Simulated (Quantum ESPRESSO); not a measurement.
# The states of the two spins in YbSi2

Where do the states of the two spins of YbSi2 lie?

Program: Quantum ESPRESSO 7.5. Level of theory: PBE with U = 7.5 eV on Yb f (atomic projectors); plane waves with SSSP 1.3 efficiency PBE potentials, no spin-orbit coupling. Results are calculated unless marked as measured.

## Step 1: Starting point

The structure is hexagonal, space group P6/mmm (No. 191). Conventional cell: a = 3.771 Å, b = 3.771 Å, c = 4.098 Å, α = 90.00°, β = 90.00°, γ = 120.00°. Nearest to Yb lie 12 Si at 2.99 Å. Si has 3 Si at 2.18 Å and 6 Yb at 2.99 Å nearest. Farther neighbours are not listed.

The cell comes from the Crystallography Open Database.

## Step 2: Ground-state run

This state came out lowest in a comparison of starts that is told elsewhere.

pw.in

```
&CONTROL
  calculation = 'scf'
  prefix = 'pwscf'
  outdir = './tmp'
  pseudo_dir = './pseudo'
  disk_io = 'low'
/
&SYSTEM
  ibrav = 0
  celldm(1) = 8
  nat = 3
  ntyp = 2
  ecutwfc = 50
  ecutrho = 400
  nbnd = 28
  occupations = 'smearing'
  smearing = 'fd'
  degauss = 0.00734986
/
&ELECTRONS
  conv_thr = 6d-09
  electron_maxstep = 150
  mixing_beta = 0.3
/
ATOMIC_SPECIES
Yb    173.0540 Yb.paw.z_24.atompaw.wentzcovitch.v1.2.upf
Si     28.0850 Si.pbe-n-rrkjus_psl.1.0.0.UPF
CELL_PARAMETERS alat
   0.8907696519955    0.0000000000000    0.0000000000000
  -0.4453848259977    0.7714291475551    0.0000000000000
   0.0000000000000    0.0000000000000    0.9680122073396
ATOMIC_POSITIONS crystal
Yb      0.0000000000    0.0000000000    0.0000000000
Si      0.3333333333    0.6666666667    0.5000000000
Si      0.6666666667    0.3333333333    0.5000000000
K_POINTS automatic
8 8 8 0 0 0
HUBBARD {atomic}
U Yb-4f 7.5000
```

The run is started by

```bash
$ OMP_NUM_THREADS=1 mpirun -n 4 pw.x -nk 4 -in pw.in > pw.out
```

The program printed:

```text
Program PWSCF v.7.5 starts

     file Yb.paw.z_24.atompaw.wentzcovitch.v1.2.upf: wavefunction(s)  6S 0P 5D 0D 4F 0F renormalized
     Message from routine setup:
     using ibrav=0 with symmetry is DISCOURAGED, use correct ibrav instead

     K-points division:     npool     =       4
     Subspace diagonalization in iterative solution of the eigenvalue problem:

     bravais-lattice index     =            0
     lattice parameter (alat)  =       8.0000  a.u.
     unit-cell volume          =     340.5746 (a.u.)^3
     number of atoms/cell      =            3
     number of atomic types    =            2
     number of electrons       =        32.00
     number of Kohn-Sham states=           28
     kinetic-energy cutoff     =      50.0000  Ry
     charge density cutoff     =     400.0000  Ry
     scf convergence threshold =      6.0E-09
     mixing beta               =       0.3000
     number of iterations used =            8  plain     mixing
     Exchange-correlation= PBE
                           (   1   4   3   4   0   0   0)
     Hubbard projectors: atomic
     Hubbard parameters of DFT+U (Dudarev formulation) in eV:
     U(Yb-4f) =  7.5000

     Internal variables: lda_plus_u =T, lda_plus_u_kind = 0

     Internal variables: orbital_resolved =F, hub_pot_fix =F, apply_U = F

     celldm(1)=   8.000000  celldm(2)=   0.000000  celldm(3)=   0.000000
     celldm(4)=   0.000000  celldm(5)=   0.000000  celldm(6)=   0.000000

     crystal axes: (cart. coord. in units of alat)
               a(1) = (   0.890770   0.000000   0.000000 )
               a(2) = (  -0.445385   0.771429   0.000000 )
               a(3) = (   0.000000   0.000000   0.968012 )

     reciprocal axes: (cart. coord. in units 2 pi/alat)
               b(1) = (  1.122625  0.648148 -0.000000 )
               b(2) = (  0.000000  1.296295  0.000000 )
               b(3) = (  0.000000 -0.000000  1.033045 )

     PseudoPot. # 1 for Yb read from file:
     Yb.paw.z_24.atompaw.wentzcovitch.v1.2.upf
     Pseudo is Projector augmented-wave + core cor, Zval = 24.0

     PseudoPot. # 2 for Si read from file:
     Si.pbe-n-rrkjus_psl.1.0.0.UPF
     Pseudo is Ultrasoft + core correction, Zval =  4.0

     atomic species   valence    mass     pseudopotential
     Yb               24.00   173.05400     Yb( 1.00)
     Si                4.00    28.08500     Si( 1.00)

     24 Sym. Ops., with inversion, found

   Cartesian axes

     site n.     atom                  positions (alat units)
         1        Yb     tau(   1) = (   0.0000000   0.0000000   0.0000000  )
         2        Si     tau(   2) = (  -0.0000000   0.5142861   0.4840061  )
         3        Si     tau(   3) = (   0.4453848   0.2571430   0.4840061  )

     number of k points=    50  Fermi-Dirac smearing, width (Ry)=  0.0073
                       cart. coord. in units 2pi/alat
        k(    1) = (   0.0000000   0.0000000   0.0000000), wk =   0.0039062
        k(    2) = (   0.0000000   0.0000000   0.1291306), wk =   0.0078125
        k(    3) = (   0.0000000   0.0000000   0.2582612), wk =   0.0078125
        k(    4) = (   0.0000000   0.0000000   0.3873918), wk =   0.0078125
        k(    5) = (   0.0000000   0.0000000  -0.5165224), wk =   0.0039062
        [... 45 further k-points ...]

     Dense  grid:    46069 G-vectors     FFT dimensions: (  45,  45,  50)

     Smooth grid:    16265 G-vectors     FFT dimensions: (  36,  36,  36)

     Initial potential from superposition of free atoms

     starting charge      31.9949, renormalised to      32.0000

     STARTING HUBBARD OCCUPATIONS:

     =================== HUBBARD OCCUPATIONS ===================
     ------------------------ ATOM    1 ------------------------
     Tr[ns(  1)] =  13.00000
     [... lines left out ...]
     Number of occupied Hubbard levels =   13.0000

     Atomic wfc used for Hubbard projectors are NOT orthogonalized

     Starting wfcs are   40 randomized atomic wfcs
     Checking if some PAW data can be deallocated...

     Self-consistent Calculation

     iteration #  1     ecut=    50.00 Ry     beta= 0.30
     Davidson diagonalization with overlap
     ethr =  1.00E-02,  avg # of iterations =  7.4

     =================== HUBBARD OCCUPATIONS ===================
     ------------------------ ATOM    1 ------------------------
     Tr[ns(  1)] =  14.00869
     [... lines left out ...]
     Number of occupied Hubbard levels =   14.0087

     Threshold (ethr) on eigenvalues was too large:
     Diagonalizing with lowered threshold

     Davidson diagonalization with overlap
     ethr =  9.65E-04,  avg # of iterations =  1.4

     total energy              =   -1033.82574785 Ry
     estimated scf accuracy    <       0.30934633 Ry

     iteration #  2     ecut=    50.00 Ry     beta= 0.30
     Davidson diagonalization with overlap
     ethr =  9.67E-04,  avg # of iterations =  2.5

     total energy              =   -1033.91964818 Ry
     estimated scf accuracy    <       0.09903723 Ry

     [... further iterations left out ...]

     iteration # 11     ecut=    50.00 Ry     beta= 0.30
     Davidson diagonalization with overlap
     ethr =  3.23E-10,  avg # of iterations =  1.3

     total energy              =   -1033.95216367 Ry
     estimated scf accuracy    <       0.00000011 Ry

     iteration # 12     ecut=    50.00 Ry     beta= 0.30
     Davidson diagonalization with overlap
     ethr =  3.23E-10,  avg # of iterations =  2.0

     End of self-consistent calculation

     =================== HUBBARD OCCUPATIONS ===================
     ------------------------ ATOM    1 ------------------------
     Tr[ns(  1)] =  13.83212
     [... lines left out ...]
     Number of occupied Hubbard levels =   13.8321
     [... lines left out ...]
     the Fermi energy is    14.2663 ev

!    total energy              =   -1033.95216371 Ry
     estimated scf accuracy    <          2.9E-10 Ry
     smearing contrib. (-TS)   =      -0.00245527 Ry
     internal energy E=F+TS    =   -1033.94970844 Ry

     The total energy is F=E-TS. E is the sum of the following terms:
     one-electron contribution =    -390.51080377 Ry
     hartree contribution      =     183.21824481 Ry
     xc contribution           =     -51.21808791 Ry
     ewald contribution        =    -289.36413967 Ry
     Hubbard energy            =       0.04564253 Ry
     one-center paw contrib.   =    -486.12056443 Ry

     convergence has been achieved in  12 iterations

=------------------------------------------------------------------------------=
   JOB DONE.
=------------------------------------------------------------------------------=
```

Wall time 19 s (4 MPI ranks of Intel Xeon Platinum 8559C (Emerald Rapids), shared host); peak memory 0.57 GiB; 74 s of CPU time.

Numbers from this step:

```yaml
smearing_term_ts: 0.03341 eV
final_state: non-magnetic (no spin polarisation)
```

## Step 3: Projected density of states

projwfc.in

```
&PROJWFC
  prefix = 'pwscf'
  outdir = './tmp'
  filpdos = 'pdos'
  ngauss = 0
  degauss = 0.01
  DeltaE = 0.05
  Emin = 5.27
  Emax = 19.27
/
```

The run is started by

```bash
$ OMP_NUM_THREADS=1 mpirun -n 4 projwfc.x -nk 4 -in projwfc.in > projwfc.out
```

The program printed:

```text
[banner, memory and clock lines left out]
Program PROJWFC v.7.5 starts

     [... lines left out ...]
     file Yb.paw.z_24.atompaw.wentzcovitch.v1.2.upf: wavefunction(s)  6S 0P 5D 0D 4F 0F renormalized

     IMPORTANT: XC functional enforced from input :
     Exchange-correlation= PBE
                           (   1   4   3   4   0   0   0)
     Any further DFT definition will be discarded
     Please, verify this is what you really want

     G-vector sticks info

     Gaussian broadening (read from input): ngauss,degauss=   0    0.010000

     Calling projwave ....

  Problem Sizes
  natomwfc =           40
  nbnd     =           28
  nkstot   =           50
  npwx     =         2052
  nkb      =           68

     Atomic states used for projection
     (read from pseudopotential files):

     state #   1: atom   1 (Yb ), wfc  1 (l=0 m= 1)
     state #   2: atom   1 (Yb ), wfc  2 (l=0 m= 1)
     state #   3: atom   1 (Yb ), wfc  3 (l=1 m= 1)
     state #   4: atom   1 (Yb ), wfc  3 (l=1 m= 2)
     state #   5: atom   1 (Yb ), wfc  3 (l=1 m= 3)
     state #   6: atom   1 (Yb ), wfc  4 (l=1 m= 1)
     state #   7: atom   1 (Yb ), wfc  4 (l=1 m= 2)
     state #   8: atom   1 (Yb ), wfc  4 (l=1 m= 3)
     state #   9: atom   1 (Yb ), wfc  5 (l=2 m= 1)
     state #  10: atom   1 (Yb ), wfc  5 (l=2 m= 2)
     state #  11: atom   1 (Yb ), wfc  5 (l=2 m= 3)
     state #  12: atom   1 (Yb ), wfc  5 (l=2 m= 4)
     state #  13: atom   1 (Yb ), wfc  5 (l=2 m= 5)
     state #  14: atom   1 (Yb ), wfc  6 (l=2 m= 1)
     state #  15: atom   1 (Yb ), wfc  6 (l=2 m= 2)
     state #  16: atom   1 (Yb ), wfc  6 (l=2 m= 3)
     state #  17: atom   1 (Yb ), wfc  6 (l=2 m= 4)
     state #  18: atom   1 (Yb ), wfc  6 (l=2 m= 5)
     state #  19: atom   1 (Yb ), wfc  7 (l=3 m= 1)
     state #  20: atom   1 (Yb ), wfc  7 (l=3 m= 2)
     state #  21: atom   1 (Yb ), wfc  7 (l=3 m= 3)
     state #  22: atom   1 (Yb ), wfc  7 (l=3 m= 4)
     state #  23: atom   1 (Yb ), wfc  7 (l=3 m= 5)
     state #  24: atom   1 (Yb ), wfc  7 (l=3 m= 6)
     state #  25: atom   1 (Yb ), wfc  7 (l=3 m= 7)
     state #  26: atom   1 (Yb ), wfc  8 (l=3 m= 1)
     state #  27: atom   1 (Yb ), wfc  8 (l=3 m= 2)
     state #  28: atom   1 (Yb ), wfc  8 (l=3 m= 3)
     state #  29: atom   1 (Yb ), wfc  8 (l=3 m= 4)
     state #  30: atom   1 (Yb ), wfc  8 (l=3 m= 5)
     state #  31: atom   1 (Yb ), wfc  8 (l=3 m= 6)
     state #  32: atom   1 (Yb ), wfc  8 (l=3 m= 7)
     state #  33: atom   2 (Si ), wfc  1 (l=0 m= 1)
     state #  34: atom   2 (Si ), wfc  2 (l=1 m= 1)
     state #  35: atom   2 (Si ), wfc  2 (l=1 m= 2)
     state #  36: atom   2 (Si ), wfc  2 (l=1 m= 3)
     state #  37: atom   3 (Si ), wfc  1 (l=0 m= 1)
     state #  38: atom   3 (Si ), wfc  2 (l=1 m= 1)
     state #  39: atom   3 (Si ), wfc  2 (l=1 m= 2)
     state #  40: atom   3 (Si ), wfc  2 (l=1 m= 3)

 [... projections of the bands left out ...]

Lowdin Charges:

     Atom #   1: total charge =  24.2058, s =  2.1765,
     Atom #   1: total charge =  24.2058, p =  5.9367, pz=  1.9684, px=  1.9841, py=  1.9841,
     Atom #   1: total charge =  24.2058, d =  2.1675, dz2=  0.4450, dxz=  0.4418, dyz=  0.4418, dx2-y2=  0.4194, dxy=  0.4194,
     Atom #   1: total charge =  24.2058, f = 13.9251, fz3=  2.0143, fxz2=  1.9789, fyz2=  1.9789, fzx2-zy2=  1.9727, fxyz=  1.9727, fx3-3xy2=  2.0093, f3yx2-y3=  1.9984,
     Atom #   2: total charge =   3.8274, s =  0.9817,
     Atom #   2: total charge =   3.8274, p =  2.8457, pz=  1.0846, px=  0.8805, py=  0.8805,
     Atom #   2: total charge =   3.8274, d =  0.0000, dz2=  0.0000, dxz=  0.0000, dyz=  0.0000, dx2-y2=  0.0000, dxy=  0.0000,
     Atom #   2: total charge =   3.8274, f =  0.0000, fz3=  0.0000, fxz2=  0.0000, fyz2=  0.0000, fzx2-zy2=  0.0000, fxyz=  0.0000, fx3-3xy2=  0.0000, f3yx2-y3=  0.0000,
     Atom #   3: total charge =   3.8274, s =  0.9817,
     Atom #   3: total charge =   3.8274, p =  2.8457, pz=  1.0846, px=  0.8805, py=  0.8805,
     Atom #   3: total charge =   3.8274, d =  0.0000, dz2=  0.0000, dxz=  0.0000, dyz=  0.0000, dx2-y2=  0.0000, dxy=  0.0000,
     Atom #   3: total charge =   3.8274, f =  0.0000, fz3=  0.0000, fxz2=  0.0000, fyz2=  0.0000, fzx2-zy2=  0.0000, fxyz=  0.0000, fx3-3xy2=  0.0000, f3yx2-y3=  0.0000,
     Spilling Parameter:   0.0044
```

Run time: 2.2 s. Hardware: 4 MPI ranks; peak memory 0.29 GiB; 8.1 s of CPU time.

The density of states has structure finer than the step of the table below, so its rows give means over 0.5 eV, whole bins alone (the curve runs from -9.00 to 5.05 eV). Peaks (eV: height): total -2.15: 40.2; Yb1 f -2.15: 38; Si2 p -7.10: 0.327, -6.15: 0.359, -4.95: 0.652, -4.35: 0.624, -3.40: 0.609, -2.30: 0.353, 1.00: 0.376.

Gaussian broadening of 0.136 eV on the SCF mesh. Table of density of states by energy, zero at the Fermi level; means over each step; values in states/eV/cell:

| energy (eV) | total | Yb1 f | Si2 p |
| --- | --- | --- | --- |
| -8.5 | 0.725 | 0.00732 | 0.179 |
| -8.0 | 0.594 | 0.00668 | 0.141 |
| -7.5 | 0.202 | 0.00323 | 0.0545 |
| -7.0 | 0.669 | 0.0117 | 0.175 |
| -6.5 | 0.311 | 0.00358 | 0.109 |
| -6.0 | 0.794 | 0.0124 | 0.276 |
| -5.5 | 1.04 | 0.0250 | 0.368 |
| -5.0 | 1.48 | 0.0385 | 0.554 |
| -4.5 | 1.13 | 0.0468 | 0.423 |
| -4.0 | 1.45 | 0.105 | 0.534 |
| -3.5 | 1.42 | 0.137 | 0.494 |
| -3.0 | 1.41 | 0.154 | 0.453 |
| -2.5 | 7.26 | 6.11 | 0.294 |
| -2.0 | 21.5 | 19.9 | 0.308 |
| -1.5 | 0.997 | 0.334 | 0.151 |
| -1.0 | 0.992 | 0.106 | 0.169 |
| -0.5 | 0.909 | 0.0611 | 0.138 |
| 0.0 | 1.00 | 0.0531 | 0.181 |
| 0.5 | 1.16 | 0.0446 | 0.205 |
| 1.0 | 1.68 | 0.0419 | 0.283 |
| 1.5 | 0.934 | 0.0149 | 0.135 |
| 2.0 | 1.09 | 0.0100 | 0.122 |
| 2.5 | 1.86 | 0.00988 | 0.173 |
| 3.0 | 2.50 | 0.0106 | 0.176 |
| 3.5 | 1.79 | 0.00409 | 0.0972 |
| 4.0 | 1.74 | 0.00313 | 0.111 |
| 4.5 | 2.02 | 0.00229 | 0.146 |

## Step 4: Summary of results

- state: non-magnetic (no spin polarisation)

In words: The density of states (total) has its highest peak at -2.15 eV. These are Kohn–Sham states without spin–orbit coupling, on the mesh of the self-consistent run. Energies are free energies at an electronic temperature of 1160 K, which lowers moments and differences where the moments are itinerant.

[Logs and program files are shortened in this print: banners, set-up blocks, solver, clock and traceback lines can be left out without a mark of their own.]

[Logs are printed without paths, hosts, clocks, repeated set-up lines and the standing remarks that a program may print on its own settings, such as how far it seeks lower states.]

[Hosts, paths, dates, database ids (printed as entryN), source tags and the programs' standing remarks are cut or masked in the printed files.]

[Where a cell is said to come from a database of computed structures, the database is the Materials Project.]
